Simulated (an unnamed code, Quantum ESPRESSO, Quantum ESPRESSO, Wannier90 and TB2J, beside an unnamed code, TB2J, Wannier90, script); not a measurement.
# TiAu: exchange couplings from Wannier functions

Aim: the exchange couplings of TiAu from a Wannier model by TB2J, checked against a sum over the plane-wave states themselves.

Main program and level: Quantum ESPRESSO, Wannier90 and TB2J, beside the unnamed code; PBEsol, plane waves, collinear spins.

This account leaves out most program logs.

In doubt: couplings from runs with rigid moments are approximate, which bears on exchange couplings and what follows from them.

## (1) The structure

The structure is cubic, space group Pm-3m (No. 221). Conventional cell: a = 3.254 Å, b = 3.254 Å, c = 3.254 Å, α = 90.00°, β = 90.00°, γ = 90.00°. Ti has 8 Au at 2.82 Å nearest. Nearest to Au lie 8 Ti at 2.82 Å. Farther neighbours are not listed.

The cell is taken from the Crystallography Open Database. 

## (2) The magnetic state

Isotropic couplings come from the two spin channels of a collinear state, so this run has no spin–orbit coupling. It also sets the energy scale for the windows.

Starting order: parallel moments.

scf.in

```
&control
  calculation = 'scf', prefix = 'w', outdir = './tmp', pseudo_dir = './pseudo'
/
&system
  ibrav = 0, nat = 2, ntyp = 2
  ecutwfc = 57
  occupations = 'smearing', smearing = 'fd', degauss = 0.003675
  nbnd = 29
  nspin = 2
  starting_magnetization(1) = 0.125
/
&electrons
  conv_thr = 1e-09, mixing_beta = 0.4, mixing_mode = 'local-TF', electron_maxstep = 100
/
CELL_PARAMETERS angstrom
 3.25400000 0.00000000 0.00000000
 0.00000000 3.25400000 0.00000000
 0.00000000 0.00000000 3.25400000
ATOMIC_SPECIES
 Ti 1.0 Ti.upf
 Au 1.0 Au.upf
ATOMIC_POSITIONS crystal
 Ti 0.50000000 0.50000000 0.50000000
 Au 0.00000000 0.00000000 0.00000000
K_POINTS automatic
 7 7 7 0 0 0
```

On the command line:

```bash
> OMP_NUM_THREADS=1 mpirun -n 2 pw.x -nk 2 -in scf.in > scf.out
```

Read from the output:

```
Fermi energy           : 17.26 eV
magnetization          : 1.13 μB
absolute magnetization : 1.13 μB
```

Spin moment in the sphere by atom:

```tsv
atom	spin moment in the sphere (μB)
Ti1	0.801
Au2	0.103
```

The run ends ferromagnetic, in the typed pattern.

## (3) Non-self-consistent run

This interface needs every point of a uniform mesh, without symmetry, and many empty states for the outer window.

nscf.in

```
&control
  calculation = 'nscf', prefix = 'w', outdir = './tmp', pseudo_dir = './pseudo', verbosity = 'low'
/
&system
  ibrav = 0, nat = 2, ntyp = 2
  ecutwfc = 57
  occupations = 'smearing', smearing = 'fd', degauss = 0.003675
  nbnd = 46
  nspin = 2
  starting_magnetization(1) = 0.125
  nosym = .true., noinv = .true.
/
&electrons
  conv_thr = 1e-09, mixing_beta = 0.4, mixing_mode = 'local-TF', electron_maxstep = 100, diago_full_acc = .true.
/
CELL_PARAMETERS angstrom
 3.25400000 0.00000000 0.00000000
 0.00000000 3.25400000 0.00000000
 0.00000000 0.00000000 3.25400000
ATOMIC_SPECIES
 Ti 1.0 Ti.upf
 Au 1.0 Au.upf
ATOMIC_POSITIONS crystal
 Ti 0.50000000 0.50000000 0.50000000
 Au 0.00000000 0.00000000 0.00000000
K_POINTS crystal
64
 0.0000000000 0.0000000000 0.0000000000 0.01562500
 0.0000000000 0.0000000000 0.2500000000 0.01562500
 0.0000000000 0.0000000000 0.5000000000 0.01562500
 ... (the rest of the uniform mesh)
```

On the command line:

```bash
> OMP_NUM_THREADS=1 mpirun -n 2 pw.x -nk 2 -in nscf.in > nscf.out
```

## (4) The interface to Wannier90, spin up

Overlaps and projections are written for Wannier90; the same call with spin_component = 'down' serves the other channel.

pw2wan.in

```
&inputpp
  outdir = './tmp', prefix = 'w', seedname = 'w_up'
  write_mmn = .true., write_amn = .true., spin_component = 'up'
/
```

On the command line:

```bash
> OMP_NUM_THREADS=1 mpirun -n 2 pw2wannier90.x -in pw2wan.in > pw2wannier90_up.out
```

## (5) Wannier90, spin up

Wannier90 first disentangles the subspace, then fixes the gauge.

w_up.win

```
num_wann = 18
num_bands = 38
exclude_bands = 1-8
dis_win_max = 55.58
dis_froz_max = 20.26
dis_num_iter = 200
dis_conv_tol = 1e-7
dis_mix_ratio = 0.8
num_iter = 100
conv_tol = 1e-6
conv_window = 4
num_print_cycles = 50
guiding_centres = true
write_hr = true
write_xyz = true
begin projections
f=0.500000,0.500000,0.500000:s;p;d
f=0.000000,0.000000,0.000000:s;p;d
end projections
begin unit_cell_cart
ang
 3.25400000 0.00000000 0.00000000
 0.00000000 3.25400000 0.00000000
 0.00000000 0.00000000 3.25400000
end unit_cell_cart
begin atoms_frac
Ti 0.50000000 0.50000000 0.50000000
Au 0.00000000 0.00000000 0.00000000
end atoms_frac
mp_grid = 4 4 4
begin kpoints
 0.0000000000 0.0000000000 0.0000000000
 0.0000000000 0.0000000000 0.2500000000
 0.0000000000 0.0000000000 0.5000000000
 ... (the rest of the uniform mesh)
end kpoints
```

On the command line:

```bash
> OMP_NUM_THREADS=1 mpirun -n 2 wannier90.x w_up > wannier90_up.out
```

This step gave:

```
gauge-invariant spread : 13.80 Å²
diagonal spread        : 9.16e-4 Å²
off-diagonal spread    : 2.884 Å²
total spread           : 16.69 Å²
```

Interpolated by postw90 (geninterp) along a path through the zone, the model misses the run's bands near the Fermi energy by 14 meV r.m.s. (56 meV at most).

## (6) Wannier90, spin down

w_dn.win is the same file as w_up.win; the overlaps are those of the other spin channel.

On the command line:

```bash
> OMP_NUM_THREADS=1 mpirun -n 2 wannier90.x w_dn > wannier90_dn.out
```

This step gave:

| Property | Result |
| --- | --- |
| gauge-invariant spread | 13.87 Å² |
| diagonal spread | 0.002969 Å² |
| off-diagonal spread | 3.018 Å² |
| total spread | 16.89 Å² |

Interpolated by postw90 (geninterp) along a path through the zone, the model misses the run's bands near the Fermi energy by 16 meV r.m.s. (60 meV at most).

## (7) Couplings by TB2J, mesh 5×5×5

TB2J builds Green's functions from the two spin models and rotates the on-site exchange splitting of each magnetic atom.

On the command line:

```bash
> OMP_NUM_THREADS=1 wann2J.py --posfile POSCAR --efermi 17.2612 --kmesh 5 5 5 --elements Ti --prefix_up w_up --prefix_down w_dn --emin -10.0 --nz 60 --rcut 8 --np 1 --output_path TB2J_results > tb2j.out
```

exchange.out, its first lines:

```text
==========================================================================================
Information:
Exchange parameters generated by TB2J 0.9.22
 Input from collinear Wannier90 data.
 Tight binding data from ./.
 Prefix of wannier function files:w_up and w_dn.
Warning: Please check if the noise level of Wannier function Hamiltonian to make sure it is much smaller than the exchange values.

Wannier90 WS interpolation: global ndegen Wigner-Seitz weights (scheme 1).

==========================================================================================
Cell (Angstrom):
3.25400000  0.00000000  0.00000000
0.00000000  3.25400000  0.00000000
0.00000000  0.00000000  3.25400000

==========================================================================================
Atoms:
(Note: charge and magmoms only count the wannier functions.)
Atom number        x             y             z       w_charge  w_magmom
Ti1             1.62700000    1.62700000    1.62700000    3.7390    0.7634
Au1             0.00000000    0.00000000    0.00000000   11.3667    0.0009
Total                                                    15.1057    0.7643

==========================================================================================
Orbitals used in decomposition:
The name of the orbitals for the decomposition:
Ti1 : ['orb_1', 'orb_2', 'orb_3', 'orb_4', 'orb_5', 'orb_6', 'orb_7', 'orb_8', 'orb_9']

==========================================================================================
Exchange:
    i      j          R        J_iso(meV)          vector          distance(A)
----------------------------------------------------------------------------------------
   Ti1   Ti1   ( -1,   0,   0) 28.3337   (-3.254,  0.000,  0.000)  3.254
J_iso: 28.3337
Combined J tensor (meV) [J = Jiso*I + DMI_antisymmetric + Jani_symmetric]:
[[28.334  0.     0.   ]
 [ 0.    28.334  0.   ]
 [ 0.     0.    28.334]]
----------------------------------------------------------------------------------------
   Ti1   Ti1   (  0,  -1,   0) -235.5885   ( 0.000, -3.254,  0.000)  3.254
J_iso: -235.5885
Combined J tensor (meV) [J = Jiso*I + DMI_antisymmetric + Jani_symmetric]:
[[-235.589    0.       0.   ]
 [   0.    -235.589    0.   ]
 [   0.       0.    -235.589]]
----------------------------------------------------------------------------------------
   Ti1   Ti1   (  0,   0,  -1) -228.1935   ( 0.000,  0.000, -3.254)  3.254
J_iso: -228.1935
Combined J tensor (meV) [J = Jiso*I + DMI_antisymmetric + Jani_symmetric]:
[[-228.194    0.       0.   ]
 [   0.    -228.194    0.   ]
 [   0.       0.    -228.194]]
----------------------------------------------------------------------------------------
   Ti1   Ti1   (  0,   0,   1) -228.1935   ( 0.000,  0.000,  3.254)  3.254
J_iso: -228.1935
Combined J tensor (meV) [J = Jiso*I + DMI_antisymmetric + Jani_symmetric]:
[[-228.194    0.       0.   ]
 [   0.    -228.194    0.   ]
 [   0.       0.    -228.194]]
```

## (8) Couplings by TB2J, mesh 7×7×7

A finer mesh tests the convergence of the sums.

On the command line:

```bash
> OMP_NUM_THREADS=1 wann2J.py --posfile POSCAR --efermi 17.2612 --kmesh 7 7 7 --elements Ti --prefix_up w_up --prefix_down w_dn --emin -10.0 --nz 60 --rcut 8 --np 1 --output_path TB2J_results > tb2j.out
```

From the coarser to the finer mesh the mean of the nearest shell goes from -145 to -183 meV, so these sums are not converged.

## (9) The force theorem without a model

The same theorem can be summed over the plane-wave states with the whole exchange field, which needs no model and serves as the reference.

input.yaml

```yaml
crystal:
  lattice:
    - [3.254, 0.0, 0.0]
    - [0.0, 3.254, 0.0]
    - [0.0, 0.0, 3.254]
  atoms:
    - { symbol: Ti, position: [0.5, 0.5, 0.5], spin: 1.0 }
    - { symbol: Au, position: [0.0, 0.0, 0.0] }
magnetization:
  spin_polarized: true
kpoints:
  mp_grid: { grid: [7, 7, 7] }
scf:
  occupations: { method: fermi_dirac, width: 0.1 }
  max_iter: 120
hamiltonian:
  xc: pbesol
output:
  eigenstates:
    nscf_kmesh: { grid: [8, 8, 8] }
    top_band: c46
    exchange_couplings: { magnetic: [{ species: Ti }], moments: rigid }
```

On the command line:

```bash
> dft run input.yaml --threads 2 --pin off --max-ram 5120MiB --backend cpu --events-out ev --progress --plain --runs-dir out
```

Run time: 7.8 s. Hardware: 2 threads; peak memory 0.4 GiB.

Both sets by shell (meV; means, or a range where the pairs of a shell differ clearly):

```tsv
pair	distance (Å)	pairs	TB2J	without a model
Ti-Ti	3.254	6	-310 to 62.9	4.03
Ti-Ti	4.602	12	-36.0 to -5.71	-0.319
Ti-Ti	5.636	8	34.9 to 42.8	-0.288
Ti-Ti	6.508	6	-20.1 to -9.54	-0.185
Ti-Ti	7.276	24	1.60 to 8.12	-0.0258
```

## (10) Results

| Quantity | Value |
| --- | --- |
| J of Ti-Ti at 3.254 Å, TB2J (E = −Σ J e·e, ordered pairs) | -310 to 62.9 meV |
| J of Ti-Ti at 3.254 Å, without a model | 4.03 meV |
| r.m.s. difference over the listed pairs | 6436 % of the reference |

What this shows: For the strongest shell of the reference, Ti-Ti at 3.254 Å, TB2J gives -310 to 62.9 meV and the sum without a model 4.03 meV; over all listed pairs the two differ by 6436 % of the reference (r.m.s.). Bonds that the symmetry of this state makes equal differ in TB2J by up to 120 % of its largest coupling, so the Wannier model or TB2J's handling of it breaks the symmetry, and the couplings can't be used. TB2J takes the on-site part of the exchange splitting and leaves out spin-dependent hoppings, so its couplings hang on the Wannier functions; known faults of TB2J with misplaced Wannier centres can add to a miss. The reference is free of that choice, but its convergence in the mesh wasn't tested. Potentials (norm-conserving and PAW), meshes and smearings (0.05 and 0.1 eV) differ too, and the largest site moments are 0.80 and 0.61 μB. Both rotate rigid moments at a frozen potential, which can miss size and sign. The typed state was kept; it was not shown to be the lowest, and a real sample may order otherwise.

[Logs and program files are shortened in this print: banners, set-up blocks, solver, clock and traceback lines can be left out without a mark of their own.]

[Logs are printed without paths, hosts, clocks, repeated set-up lines and the standing remarks that a program may print on its own settings, such as how far it seeks lower states.]

[Hosts, paths, dates, database ids (printed as entryN), source tags and the programs' standing remarks are cut or masked in the printed files.]

[Where a cell is said to come from a database of computed structures, the database is the Materials Project.]

[Lattice constants of own cells that a recipe calls measured were typed without a cited source.]

[This study's Quantum ESPRESSO runs used version 7.5.]
